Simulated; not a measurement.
Al2ZnO4 (Gahnite), computed twice by G0W0.

It takes space group Fd-3m (No. 227, cubic). Conventional cell: a = 8.085 Å, b = 8.085 Å, c = 8.085 Å, α = 90.00°, β = 90.00°, γ = 90.00°. Al has 6 O at 1.91 Å nearest. Nearest to Zn lie 4 O at 1.95 Å. O has 3 Al at 1.91 Å and 1 Zn at 1.95 Å nearest. Farther neighbours and most contacts between anions are not listed.

```xyz
14
Lattice="0.0000 4.0427 4.0427 4.0427 0.0000 4.0427 4.0427 4.0427 0.0000" Properties=species:S:1:pos:R:3 pbc="T T T"
Al    1.0107    1.0107    1.0107
Al    1.0107    3.0320    3.0320
Al    3.0320    3.0320    1.0107
Al    3.0320    1.0107    3.0320
Zn    6.0640    6.0640    6.0640
Zn    4.0427    4.0427    4.0427
O     7.1912    7.1912    7.1912
O     2.9156    5.1698    5.1698
O     4.9369    4.9369    7.1912
O     5.1698    2.9156    5.1698
O     7.1912    4.9369    4.9369
O     2.9156    2.9156    2.9156
O     4.9369    7.1912    4.9369
O     5.1698    5.1698    2.9156
```

The cell and positions come from the Crystallography Open Database and are kept as given unless a step says otherwise.

The first (start LDA, 4×4×4 mesh, 724 empty bands, screening to 180 eV, PAW set soft_1 files; 1 × NVIDIA H100 80GB HBM3 (shared by 6 runs) with 3 threads of AMD EPYC 7R13 (Zen 3), shared host) gave, on its mesh: starting gap 4.02 eV, G0W0 gap 6.59 eV, RPA ε∞ (mean) 3.36, 36 s.

The second gave: starting gap 4.02 eV, G0W0 gap 6.48 eV, RPA ε∞ (mean) 3.39, 21 s.

What was changed in the input? Choose among start, files, mesh, bands and cutoff, frequency model or another key.

Changed: empty bands from 724 to 336 and screening cutoff (eV) from 180.0 to 108. The starting gap stayed, which rules out the functional and points to the GW step. Other changes could give like numbers; this is the one that was made.

Limits: not at the basis limit; d shell near the gap, gap tends to lie low.

[Paths, hosts, dates, memory and timing lines, banners, echoed tables and standing remarks are left out of the program output.]

[Logs are printed without paths, hosts, clocks, repeated set-up lines and the standing remarks that a program may print on its own settings, such as how far it seeks lower states.]

[Runs of the session that timed out or met a known fault of the program may be left out.]

[Cells called generated may have been cut or substituted from an entry of the Crystallography Open Database or the Materials Project.]

[Hosts, paths, dates, database ids (printed as entryN), source tags and the programs' standing remarks are cut or masked in the printed files.]
